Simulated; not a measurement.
# Charge state 0 of Ge_Li in LiF (Fm-3m)

How does the lattice of LiF (Fm-3m) respond to Ge_Li at charge 0, and which states lie at the filling edge? The model is a cell of 54 host atoms with 1 Li taken out and 1 Ge put in.

Program: an electronic-structure code. Level of theory: plane-wave PAW DFT, PBEsol; relaxation and single points of a defect supercell. Results are calculated unless marked as measured.

## Step 1: The structure

The cell holds 54 atoms: 26 Li, 27 F and 1 Ge. Cell: a = 8.499 Å, b = 8.499 Å, c = 8.499 Å, α = 60.0°, β = 60.0°, γ = 60.0°. It derives from LiF (space group Fm-3m). Nearest the centre at fractional (0.667, 0.667, 0.333): Ge51 at 0.00 Å, F28 at 2.00 Å, F34 at 2.00 Å, F32 at 2.00 Å, F44 at 2.00 Å, F46 at 2.00 Å, F50 at 2.00 Å, Li13 at 2.83 Å.

The host's dielectric constants go in as inputs: 2.09 for the electrons alone, 9.46 with the ions, from a response run on this crystal (DFPT, PBEsol) at that run's own cell.

The cell's shortest repeat is 8.5 Å.

The total moment is held at 1 μB.

## Step 2: Relaxing the atoms, PBEsol

Each atom starts 0.05 Å or so off its site in a random direction: a symmetric start keeps its symmetry, and would miss off-centre moves and Jahn–Teller distortions. Forces are taken at one point at (¼, ¼, ¼). The electron count is odd, so at least one spin is unpaired; this run locks the moment at 1 μB.

q0_M1.relax/input.yaml reads:

```yaml
crystal:
  lattice:
    - [0.0, 6.00988155, 6.00988155]
    - [6.00988155, 0.0, 6.00988155]
    - [6.00988155, 6.00988155, 0.0]
  atoms:
    - { symbol: Li, position: [0.0, 0.0, 0.0] }
    - { symbol: F, position: [0.16666667, 0.16666667, 0.16666667] }
    - { symbol: Li, position: [0.0, 0.0, 0.33333333] }
    - { symbol: F, position: [0.16666667, 0.16666667, 0.5] }
    - { symbol: Li, position: [0.0, 0.0, 0.66666667] }
    - { symbol: F, position: [0.16666667, 0.16666667, 0.83333333] }
    - { symbol: Li, position: [0.0, 0.33333333, 0.0] }
    - { symbol: F, position: [0.16666667, 0.5, 0.16666667] }
    - { symbol: Li, position: [0.0, 0.33333333, 0.33333333] }
    - { symbol: F, position: [0.16666667, 0.5, 0.5] }
    - { symbol: Li, position: [0.0, 0.33333333, 0.66666667] }
    - { symbol: F, position: [0.16666667, 0.5, 0.83333333] }
    - { symbol: Li, position: [0.0, 0.66666667, 0.0] }
    - { symbol: F, position: [0.16666667, 0.83333333, 0.16666667] }
    - { symbol: Li, position: [0.0, 0.66666667, 0.33333333] }
    - { symbol: F, position: [0.16666667, 0.83333333, 0.5] }
    - { symbol: Li, position: [0.0, 0.66666667, 0.66666667] }
    - { symbol: F, position: [0.16666667, 0.83333333, 0.83333333] }
    - { symbol: Li, position: [0.33333333, 0.0, 0.0] }
    - { symbol: F, position: [0.5, 0.16666667, 0.16666667] }
    - { symbol: Li, position: [0.33333333, 0.0, 0.33333333] }
    - { symbol: F, position: [0.5, 0.16666667, 0.5] }
    - { symbol: Li, position: [0.33333333, 0.0, 0.66666667] }
    - { symbol: F, position: [0.5, 0.16666667, 0.83333333] }
    - { symbol: Li, position: [0.33333333, 0.33333333, 0.0] }
    - { symbol: F, position: [0.5, 0.5, 0.16666667] }
    - { symbol: Li, position: [0.33333333, 0.33333333, 0.33333333] }
    - { symbol: F, position: [0.5, 0.5, 0.5] }
    - { symbol: Li, position: [0.33333333, 0.33333333, 0.66666667] }
    - { symbol: F, position: [0.5, 0.5, 0.83333333] }
    - { symbol: Li, position: [0.33333333, 0.66666667, 0.0] }
    - { symbol: F, position: [0.5, 0.83333333, 0.16666667] }
    - { symbol: Li, position: [0.33333333, 0.66666667, 0.33333333] }
    - { symbol: F, position: [0.5, 0.83333333, 0.5] }
    - { symbol: Li, position: [0.33333333, 0.66666667, 0.66666667] }
    - { symbol: F, position: [0.5, 0.83333333, 0.83333333] }
    - { symbol: Li, position: [0.66666667, 0.0, 0.0] }
    - { symbol: F, position: [0.83333333, 0.16666667, 0.16666667] }
    - { symbol: Li, position: [0.66666667, 0.0, 0.33333333] }
    - { symbol: F, position: [0.83333333, 0.16666667, 0.5] }
    - { symbol: Li, position: [0.66666667, 0.0, 0.66666667] }
    - { symbol: F, position: [0.83333333, 0.16666667, 0.83333333] }
    - { symbol: Li, position: [0.66666667, 0.33333333, 0.0] }
    - { symbol: F, position: [0.83333333, 0.5, 0.16666667] }
    - { symbol: Li, position: [0.66666667, 0.33333333, 0.33333333] }
    - { symbol: F, position: [0.83333333, 0.5, 0.5] }
    - { symbol: Li, position: [0.66666667, 0.33333333, 0.66666667] }
    - { symbol: F, position: [0.83333333, 0.5, 0.83333333] }
    - { symbol: Li, position: [0.66666667, 0.66666667, 0.0] }
    - { symbol: F, position: [0.83333333, 0.83333333, 0.16666667] }
    - { symbol: Ge, position: [0.66666667, 0.66666667, 0.33333333] }
    - { symbol: F, position: [0.83333333, 0.83333333, 0.5] }
    - { symbol: Li, position: [0.66666667, 0.66666667, 0.66666667] }
    - { symbol: F, position: [0.83333333, 0.83333333, 0.83333333] }
  host:
    repeats: [3, 3, 3]
    atoms:
      - { symbol: Li, position: [0.0, 0.0, 0.0] }
      - { symbol: F, position: [0.5, 0.5, 0.5] }
basis:
  ecutwfc: 420
  xc_grid: 2
hamiltonian:
  xc: pbesol
  pseudopotentials: { kind: paw, paw: { folder: soft_1 }, xc_functional: pbe }
kpoints:
  mp_grid: { grid: [1, 1, 1], shift: [0.25, 0.25, 0.25] }
magnetization:
  spin_polarized: true
  initial_magnetization: 1
  spin_locking: { lock_magnetization: hard }
scf:
  occupations: { method: fixed }
  max_iter: 60
output:
  forces: true
  charged_corrections:
    epsilon: 2.09
    static_epsilon: 9.46
    defect_position: [0.666667, 0.666667, 0.333333]
relax:
  f_tol: 0.02
  max_steps: 80
  random_displacement: { amplitude: 0.05, seed: 9433 }
checkpoint:
  write: "../q0_M1.relax.run"
  compress: false
  write_wavefunctions: true
  write_every: 100000
```

Launch:

```
$ dft run input.yaml --threads 4 --pin off --max-ram 7536MiB --backend cpu --events-out ev --progress --plain --runs-dir out
```

Numbers of over 12 decimals in the logs are rounded to 6 here.

Log:

```text
[... repeated set-up lines and file paths are left out, and long positions are rounded to six places ...]
Engine: dft, aarch64-unknown-linux-gnu
Pseudopotentials: kind: paw
Pseudopotential: Li, paw, valence charge 3, recommended cutoff 420 eV (normal), soft_1/Li.paw
Pseudopotential: F, paw, valence charge 7, recommended cutoff 420 eV (normal), soft_1/F.paw
Pseudopotential: Ge, paw, valence charge 14, recommended cutoff 420 eV (normal), soft_1/Ge.paw
Functional definition: PBEsol
  exchange = pbesol_x
  correlation = pbesol_c
Crystal: 54 atoms, lattice volume = 434.138 Å³
Basis set: ecut = 420 eV, 8441 PW (Γ), exchange–correlation on 120×120×120 points (8 copies of the dense FFT grid, shifted against one another)
Bands: 195, of which v1, the nominal top of the filled ones, is band 141 counted from 1 (140 counted from 0)
Symmetry: 1 space group operations
k-points: 1
Non-local potential: Li, projectors of the file, l = 0: 3, l = 1: 2, l = 2: 1
Non-local potential: F, projectors of the file, l = 0: 2, l = 1: 2, l = 2: 1
Non-local potential: Ge, projectors of the file, l = 0: 2, l = 1: 2, l = 2: 3, l = 3: 1
PAW form: soft (Blöchl's): semilocal exchange-correlation on the pseudo side does not see the compensation charge
PAW frozen core: F, regenerated for the run's functional, and the local potential with it (the file was generated under x = pbe(κ = 0.804, μ = 0.219515), c = pbe(β = 0.066725))
PAW frozen core: Ge, regenerated for the run's functional, and the local potential with it (the file was generated under x = pbe(κ = 0.804, μ = 0.219515), c = pbe(β = 0.066725))
PAW one-centre angular grid: Li, 110 points (default); XC on 64 Gauss nodes
PAW one-centre angular grid: F, 110 points (default); XC on 64 Gauss nodes
PAW one-centre angular grid: Ge, 590 points (default); XC on 64 Gauss nodes
Initial density: superposition of atomic densities (chi_scale 0.1, normalization cell, long waves kept (reshape's long-wave potential 0.54 eV rms))
Starting moments: Σ|m| = 1 μB on 54 of 54 sites
Initial wavefunctions: pseudopotential atomic-orbital guess
Functional: x = pbesol(κ = 0.804, μ = 0.123457), c = pbesol(β = 0.046)
SCF iter   1: F=—  HF=-31221.267938 eV  |F-HF|=—  |Δ(HF+E_count)|=         —  Δρ=4.35e-2 (↑4.31e-2 ↓4.35e-2)  dr2=2.83e1  dr2_m=1.76e-1  M=1.000 μB ∫|m|=1.023 μB  β_m=0.30  ethr=3.10e-3  ⟨swp⟩=4.0  Hψ=1257  notcnv=0  defer=104
preconditioner: auto → Resta (q_TF=auto, 2.537 Å⁻¹)  ε∞=3.4  [insulator: Δε(μ)=0.173 eV  Ē_g=14.798 eV  n_scr=112 (ndim 8)  ℏωp=22.9 eV  f_vac=0.000  ε∞_Penn≈3.4]
spin=Collinear: Resta preconditioning applied to the charge; magnetization (m = ρ↑ − ρ↓) channel mixes plain (no charge-response kernel on spin).
SCF iter   2: F=—  HF=-31217.126901 eV  |F-HF|=—  |Δ(HF+E_count)|=    4.14e0  Δρ=2.70e-2 (↑2.64e-2 ↓2.70e-2)  dr2=1.05e1  dr2_m=7.15e-2  M=1.000 μB ∫|m|=1.017 μB  β_m=0.49  ethr=3.10e-3  ⟨swp⟩=3.0  Hψ=646  notcnv=0  defer=103
SCF iter   3: F=—  HF=-31215.990317 eV  |F-HF|=—  |Δ(HF+E_count)|=    1.14e0  Δρ=8.93e-3 (↑8.52e-3 ↓8.93e-3)  dr2=9.94e-1  dr2_m=9.43e-3  M=1.000 μB ∫|m|=1.020 μB  β_m=0.57  ethr=3.10e-3  ⟨swp⟩=2.5  Hψ=643  notcnv=0  defer=102
SCF iter   4: F=—  HF=-31215.987395 eV  |F-HF|=—  |Δ(HF+E_count)|=   2.92e-3  Δρ=3.22e-3 (↑3.22e-3 ↓2.23e-3)  dr2=8.97e-2  dr2_m=8.23e-3  M=1.000 μB ∫|m|=1.033 μB  β_m=0.74  ethr=3.54e-4  ⟨swp⟩=2.0  Hψ=638  notcnv=0  defer=104
SCF iter   5: F=—  HF=-31216.023228 eV  |F-HF|=—  |Δ(HF+E_count)|=   3.58e-2  Δρ=1.78e-3 (↑1.78e-3 ↓1.60e-3)  dr2=2.90e-2  dr2_m=3.33e-4  M=1.000 μB ∫|m|=1.043 μB  β_m=0.68  ethr=3.19e-5  ⟨swp⟩=3.0  Hψ=530  notcnv=0  defer=105
SCF iter   6: F=—  HF=-31216.019663 eV  |F-HF|=—  |Δ(HF+E_count)|=   3.56e-3  Δρ=4.56e-4 (↑4.56e-4 ↓3.47e-4)  dr2=1.86e-3  dr2_m=1.22e-4  M=1.000 μB ∫|m|=1.047 μB  β_m=0.70  ethr=1.03e-5  ⟨swp⟩=3.0  Hψ=529  notcnv=0  defer=105
SCF iter   7: F=—  HF=-31216.020398 eV  |F-HF|=—  |Δ(HF+E_count)|=   7.35e-4  Δρ=1.92e-4 (↑1.92e-4 ↓1.35e-4)  dr2=3.71e-4  dr2_m=1.88e-5  M=1.000 μB ∫|m|=1.047 μB  β_m=0.78  ethr=6.60e-7  ⟨swp⟩=2.0  Hψ=621  notcnv=0  defer=102
SCF iter   8: F=—  HF=-31216.020494 eV  |F-HF|=—  |Δ(HF+E_count)|=   9.66e-5  Δρ=9.18e-5 (↑9.18e-5 ↓7.05e-5)  dr2=6.98e-5  dr2_m=2.39e-6  M=1.000 μB ∫|m|=1.047 μB  β_m=0.72  ethr=1.32e-7  ⟨swp⟩=2.0  Hψ=523  notcnv=0  defer=105
SCF iter   9: F=—  HF=-31216.020490 eV  |F-HF|=—  |Δ(HF+E_count)|=   4.68e-6  Δρ=2.07e-5 (↑2.07e-5 ↓1.61e-5)  dr2=4.88e-6  dr2_m=1.91e-7  M=1.000 μB ∫|m|=1.047 μB  β_m=0.83  ethr=3.56e-9  ⟨swp⟩=2.0  Hψ=1092  notcnv=0
SCF iter  10: F=—  HF=-31216.020492 eV  |F-HF|=—  |Δ(HF+E_count)|=   1.89e-6  Δρ=1.55e-5 (↑1.55e-5 ↓1.30e-5)  dr2=2.58e-6  dr2_m=6.35e-8  M=1.000 μB ∫|m|=1.047 μB  β_m=0.70  ethr=1.74e-9  ⟨swp⟩=3.0  Hψ=906  notcnv=0
SCF iter  11: F=-31216.020491 eV  HF=-31216.020491 eV  |F-HF|=6.81e-9  |Δ(HF+E_count)|=   6.22e-7  Δρ=2.46e-6 (↑2.46e-6 ↓2.09e-6)  dr2=7.54e-8  dr2_m=3.25e-9  M=1.000 μB ∫|m|=1.047 μB  ethr=9.20e-10  ⟨swp⟩=3.0  Hψ=855  notcnv=0
SCF 1 converged in 11 iterations: F = -31216.020491 eV  dr2 = 7.54e-8
  greatest PAW one-centre occupation: 1.000 electrons in one spin orbital (limit 2), on the Li atom at site 48 (counted from 0), in its partial waves of l = 0
relax step   1: F+E_penalty+E_count = -31216.02049102 eV  Δ(F+E_penalty+E_count) = +0.000e0 eV  max|allowed force component| = 4.126e0 eV/Å  Δτ_max = 0.0000 Å  (11 SCF iters, dr2 threshold 1.00e-5 eV, accepted)
[... the SCF cycles and remarks between the steps are left out from here to the last step ...]
relax step   2: F+E_penalty+E_count = -31218.40102940 eV  Δ(F+E_penalty+E_count) = -2.381e0 eV  max|allowed force component| = 2.667e0 eV/Å  Δτ_max = 0.1523 Å  (6 SCF iters, dr2 threshold 1.00e-4 eV, accepted)
relax step   3: F+E_penalty+E_count = -31219.41401084 eV  Δ(F+E_penalty+E_count) = -1.013e0 eV  max|allowed force component| = 3.740e-1 eV/Å  Δτ_max = 0.1949 Å  (5 SCF iters, dr2 threshold 1.00e-4 eV, accepted)
relax step   4: F+E_penalty+E_count = -31219.50845045 eV  Δ(F+E_penalty+E_count) = -9.444e-2 eV  max|allowed force component| = 2.091e-1 eV/Å  Δτ_max = 0.0437 Å  (6 SCF iters, dr2 threshold 8.74e-6 eV, accepted)
relax step   5: F+E_penalty+E_count = -31219.47530463 eV  Δ(F+E_penalty+E_count) = +3.315e-2 eV  max|allowed force component| = 4.362e-1 eV/Å  Δτ_max = 0.2000 Å  (8 SCF iters, dr2 threshold 2.73e-6 eV, rejected (line search))
relax step   6: F+E_penalty+E_count = -31219.57913021 eV  Δ(F+E_penalty+E_count) = -7.068e-2 eV  max|allowed force component| = 9.757e-2 eV/Å  Δτ_max = 0.0821 Å  (8 SCF iters, accepted)
relax step   7: F+E_penalty+E_count = -31219.58776734 eV  Δ(F+E_penalty+E_count) = -8.637e-3 eV  max|allowed force component| = 1.671e-1 eV/Å  Δτ_max = 0.1000 Å  (8 SCF iters, dr2 threshold 2.07e-6 eV, accepted)
relax step   8: F+E_penalty+E_count = -31219.59936786 eV  Δ(F+E_penalty+E_count) = -1.160e-2 eV  max|allowed force component| = 5.475e-2 eV/Å  Δτ_max = 0.0327 Å  (5 SCF iters, dr2 threshold 6.08e-6 eV, accepted)
relax step   9: F+E_penalty+E_count = -31219.59478568 eV  Δ(F+E_penalty+E_count) = +4.582e-3 eV  max|allowed force component| = 1.514e-1 eV/Å  Δτ_max = 0.1427 Å  (9 SCF iters, rejected (line search))
relax step  10: F+E_penalty+E_count = -31219.60746490 eV  Δ(F+E_penalty+E_count) = -8.097e-3 eV  max|allowed force component| = 5.849e-2 eV/Å  Δτ_max = 0.0696 Å  (9 SCF iters, accepted)
relax step  11: F+E_penalty+E_count = -31219.60512032 eV  Δ(F+E_penalty+E_count) = +2.345e-3 eV  max|allowed force component| = 1.566e-1 eV/Å  Δτ_max = 0.0759 Å  (9 SCF iters, rejected (line search))
relax step  12: F+E_penalty+E_count = -31219.61069175 eV  Δ(F+E_penalty+E_count) = -3.227e-3 eV  max|allowed force component| = 2.255e-2 eV/Å  Δτ_max = 0.0380 Å  (9 SCF iters, accepted)
SCF iter   1: F=—  HF=-31219.618256 eV  |F-HF|=—  |Δ(HF+E_count)|=         —  Δρ=1.70e-3 (↑1.70e-3 ↓1.54e-3)  dr2=2.59e-2  dr2_m=6.91e-4  M=1.000 μB ∫|m|=1.036 μB  β_m=0.30  ethr=2.68e-5  ⟨swp⟩=5.0  Hψ=821  notcnv=0  defer=105
SCF iter   2: F=—  HF=-31219.613220 eV  |F-HF|=—  |Δ(HF+E_count)|=   5.04e-3  Δρ=1.11e-3 (↑1.11e-3 ↓1.01e-3)  dr2=9.71e-3  dr2_m=3.41e-4  M=1.000 μB ∫|m|=1.036 μB  β_m=0.53  ethr=9.22e-6  ⟨swp⟩=2.0  Hψ=639  notcnv=0  defer=105
SCF iter   3: F=—  HF=-31219.610938 eV  |F-HF|=—  |Δ(HF+E_count)|=   2.28e-3  Δρ=1.76e-4 (↑1.76e-4 ↓1.35e-4)  dr2=2.09e-4  dr2_m=1.84e-5  M=1.000 μB ∫|m|=1.036 μB  β_m=0.65  ethr=3.46e-6  ⟨swp⟩=3.0  Hψ=530  notcnv=0  defer=105
SCF iter   4: F=—  HF=-31219.611117 eV  |F-HF|=—  |Δ(HF+E_count)|=   1.79e-4  Δρ=8.30e-5 (↑8.30e-5 ↓6.83e-5)  dr2=6.14e-5  dr2_m=2.68e-6  M=1.000 μB ∫|m|=1.036 μB  β_m=0.77  ethr=7.44e-8  ⟨swp⟩=2.0  Hψ=526  notcnv=0  defer=98
SCF iter   5: F=—  HF=-31219.611709 eV  |F-HF|=—  |Δ(HF+E_count)|=   5.92e-4  Δρ=1.78e-5 (↑1.78e-5 ↓1.72e-5)  dr2=3.26e-6  dr2_m=3.64e-8  M=1.000 μB ∫|m|=1.036 μB  β_m=0.81  ethr=2.18e-8  ⟨swp⟩=2.0  Hψ=526  notcnv=0  defer=97
SCF iter   6: F=—  HF=-31219.611709 eV  |F-HF|=—  |Δ(HF+E_count)|=   3.51e-7  Δρ=8.84e-6 (↑8.66e-6 ↓8.84e-6)  dr2=8.13e-7  dr2_m=2.84e-9  M=1.000 μB ∫|m|=1.036 μB  β_m=0.72  ethr=1.16e-9  ⟨swp⟩=2.0  Hψ=522  notcnv=0  defer=97
iter 7 did not close the SCF: its close was put off for a magnetic moment that had not settled (scf_convergence_deferred on its scf_iter line)
SCF iter   7: F=-31219.611709 eV  HF=-31219.611709 eV  |F-HF|=8.57e-9  |Δ(HF+E_count)|=   1.40e-7  Δρ=2.79e-6 (↑2.79e-6 ↓2.66e-6)  dr2=8.82e-8  dr2_m=1.91e-9  M=1.000 μB ∫|m|=1.036 μB  β_m=0.78  ethr=3.56e-11  ⟨swp⟩=2.0  Hψ=1197  notcnv=0
SCF iter   8: F=-31219.611709 eV  HF=-31219.611709 eV  |F-HF|=1.60e-10  |Δ(HF+E_count)|=   2.11e-8  Δρ=7.56e-7 (↑7.56e-7 ↓7.00e-7)  dr2=6.34e-9  dr2_m=2.17e-10  M=1.000 μB ∫|m|=1.036 μB  ethr=3.14e-11  ⟨swp⟩=1.5  Hψ=921  notcnv=0
SCF 13 converged in 8 iterations: F = -31219.611709 eV  dr2 = 6.34e-9
relax step  13: F+E_penalty+E_count = -31219.61170898 eV  Δ(F+E_penalty+E_count) = -1.017e-3 eV  max|allowed force component| = 1.392e-2 eV/Å  Δτ_max = 0.0254 Å  (8 SCF iters, accepted)
NSCF: frozen V_eff on 1 k-points
the band table was solved once a step of the walk had ended and its energy, with any forces and stress, was formed, with the checks that follow a solve (1787 applications of the Hamiltonian). They found nothing against the state; [...]
SCF converged after 8 iterations
Stability checked in part: among states of this total moment the steps that led to this state did not find it unstable. No probe was made; neither looks for a lower state of another moment (fixed_total_moment; see scf.lower_state_search)
Magnetization: 1.0000 μB (141.0000 up, 140.0000 down)
Absolute magnetization: 1.0426 μB (∫|ρ↑−ρ↓|, with the PAW one-centre terms)
Spin contamination: 0.0017 ħ² per cell (⟨S²⟩ above its minimum at these occupations)
Per-site moments (μB) at R_I (Å): [(0.00182037, 0.714430), (-3.605482003473625e-5, 0.802891), (0.000131079, 0.823787), [... 51 left out ...]
Free energy (F): -31219.611709 eV
Harris-Foulkes:  -31219.611709 eV  (|F-HF|=1.60e-10)
Internal energy: -31219.611709 eV  (E = F + TS)
E sigma→0 (E₀):  -31219.611709 eV
Fermi energy:    7.891636 (↑ 7.891636, ↓ 3.901371) eV
--- Per-component energies (eV) ---
  E_band       = -3124.488302
  E_kinetic    = 5912.616315
  E_local      = -19331.366073  (includes V_loc(G=0)·N_el)
  E_nonlocal   = 2075.191489
  E_hartree    = 6973.121860
  E_xc         = -2384.465235
  E_vxc        = -3053.498337  (∫ρ·V_xc dr)
  E_paw        = -7906.582944  (= ΣΔE_a)
  E_vpaw       = -2673.701150  (= ΣTr[D̂ρ^β])
  E_aug_tail   = 0.026277  (compensation charges beyond the density's cutoff)
  E_ewald      = -16560.217287
  E_core_change = 2.063890  (= ΣΔE_core)
  E_smearing   = -0.000000  (= −TS)
  E_closure    = 0.000000  (closes the sum)
  Σ components = -31219.611709   (vs F -31219.611709, Δ=0.00e0)
--- Forces (eV/Å), atoms counted from 1 ---
  atom   1  Li     0.00227497     0.00266286     0.00060330
  atom   2  F     -0.00034993    -0.00025915     0.00320181
  [... 25 atoms left out ...]
  atom  28  F      0.00330804     0.00443326    -0.00261737
  [... 3 atoms left out ...]
  atom  32  F      0.00309977     0.00732020    -0.00311848
  [... 1 atom left out ...]
  atom  34  F      0.00323019    -0.00441404    -0.00615007
  atom  35  Li     0.00324429    -0.00104847    -0.00169828
  [... 8 atoms left out ...]
  atom  44  F      0.00376236     0.00326689    -0.00542654
  [... 1 atom left out ...]
  atom  46  F     -0.00029308     0.00343740    -0.00295087
  atom  47  Li     0.00102987     0.00145620     0.00243092
  [... 2 atoms left out ...]
  atom  50  F     -0.00148221    -0.00083995     0.01392461
  atom  51  Ge    -0.00489138    -0.00091549     0.00950483
  [... 1 atom left out ...]
  atom  53  Li    -0.00680816    -0.00388257    -0.00005611
  [... 1 atom left out ...]
  max |Σ_I F_I| component: 2.89e-5 eV/Å
--- Band table (eV) ---
  k-point 0 ↑: bands = ["-38.8399", "-38.8208", "-38.8075", "-38.7872", [... 187 left out ...] "18.7033", "18.9150", "18.9768", "19.0824"]
  k-point 0 ↓: bands = ["-38.8393", "-38.8201", "-38.8074", "-38.7871", [... 187 left out ...] "18.8073", "19.0008", "19.0515", "19.1739"]
--- Relaxed structure (13 steps of the walk, 10 accepted, 0 SCFs on fresh bases) ---
  F+E_penalty+E_count = -31219.61170898 eV   max|allowed force component| = 1.392e-2 eV/Å
  atoms:
    - { symbol: Li, position: [0.013769, 0.013534, -0.013601] }
    - { symbol: F, position: [0.166910, 0.166607, 0.168085] }
    [... 25 atoms left out ...]
    - { symbol: F, position: [0.464056, 0.462764, 0.549582] }
    [... 3 atoms left out ...]
    - { symbol: F, position: [0.494091, 0.856950, 0.145429] }
    [... 1 atom left out ...]
    - { symbol: F, position: [0.477256, 0.839804, 0.521408] }
    - { symbol: Li, position: [0.325042, 0.658248, 0.676893] }
    [... 8 atoms left out ...]
    - { symbol: F, position: [0.856768, 0.493561, 0.145902] }
    [... 1 atom left out ...]
    - { symbol: F, position: [0.839795, 0.476405, 0.521530] }
    - { symbol: Li, position: [0.658753, 0.324210, 0.677092] }
    [... 2 atoms left out ...]
    - { symbol: F, position: [0.869787, 0.869864, 0.117853] }
    - { symbol: Ge, position: [0.666653, 0.666679, 0.333860] }
    [... 1 atom left out ...]
    - { symbol: Li, position: [0.665652, 0.665493, 0.676242] }
    [... 1 atom left out ...]
```

Elapsed: 82 s, on 4 threads of Arm Neoverse V2, shared host; peak memory 1.3 GiB.

Step by step:

| step | energy less that of the first step (eV) | largest force component (eV/Å) |
| --- | --- | --- |
| 1 | 0.0000 | 4.1256 |
| 2 | -2.3805 | 2.6666 |
| 3 | -3.3935 | 0.3740 |
| 4 | -3.4880 | 0.2091 |
| 5 | -3.4548 | 0.4362 |
| 6 | -3.5586 | 0.0976 |
| 7 | -3.5673 | 0.1671 |
| 8 | -3.5789 | 0.0548 |
| 9 | -3.5743 | 0.1514 |
| 10 | -3.5870 | 0.0585 |
| 11 | -3.5846 | 0.1566 |
| 12 | -3.5902 | 0.0225 |
| 13 | -3.5912 | 0.0139 |

Relaxation steps 5, 9, 11 were tried and not accepted.

The atoms that moved most (Å, from the sites as typed, ahead of the random displacement, the mean shift of all atoms taken out):

| atom | dx | dy | dz | length |
| --- | --- | --- | --- | --- |
| F28 | 0.073 | 0.078 | -0.441 | 0.453 |
| F50 | -0.075 | -0.078 | 0.438 | 0.451 |
| F32 | 0.013 | -0.167 | 0.106 | 0.198 |
| F46 | -0.014 | 0.165 | -0.104 | 0.195 |
| F44 | -0.165 | 0.012 | 0.101 | 0.194 |
| F34 | 0.166 | -0.012 | -0.099 | 0.193 |
| Li29 | 0.001 | 0.001 | -0.165 | 0.165 |
| Li1 | -0.002 | -0.003 | 0.163 | 0.163 |

The largest force component ends at 0.0139 eV/Å, within the tolerance of 0.02 eV/Å. The energy fell by 3.59 eV, counted from the randomly displaced start.

Neighbours of Ge51 at the end:

| atom | distance (Å) |
| --- | --- |
| F34 | 2.170 |
| F46 | 2.171 |
| F32 | 2.172 |
| F44 | 2.172 |
| F50 | 2.444 |
| F28 | 2.445 |
| Li33 | 2.863 |
| Li45 | 2.866 |
| Li15 | 2.866 |
| Li39 | 2.869 |
| Li53 | 2.901 |
| Li49 | 2.902 |
| Li21 | 2.903 |
| Li9 | 2.906 |
| Li35 | 2.910 |
| Li37 | 2.913 |

(Part 1 of 2 ends here.)

[Logs are printed without paths, hosts, clocks, repeated set-up lines and the standing remarks that a program may print on its own settings, such as how far it seeks lower states.]

[Hosts, paths, dates, database ids (printed as entryN), source tags and the programs' standing remarks are cut or masked in the printed files.]

[A defect's name tells the site on which it was built; relaxed atoms can leave that site.]

[For some hosts the program warned that the k-mesh of the response run may be too coarse for force constants and the static dielectric constant; such warnings are not shown here.]
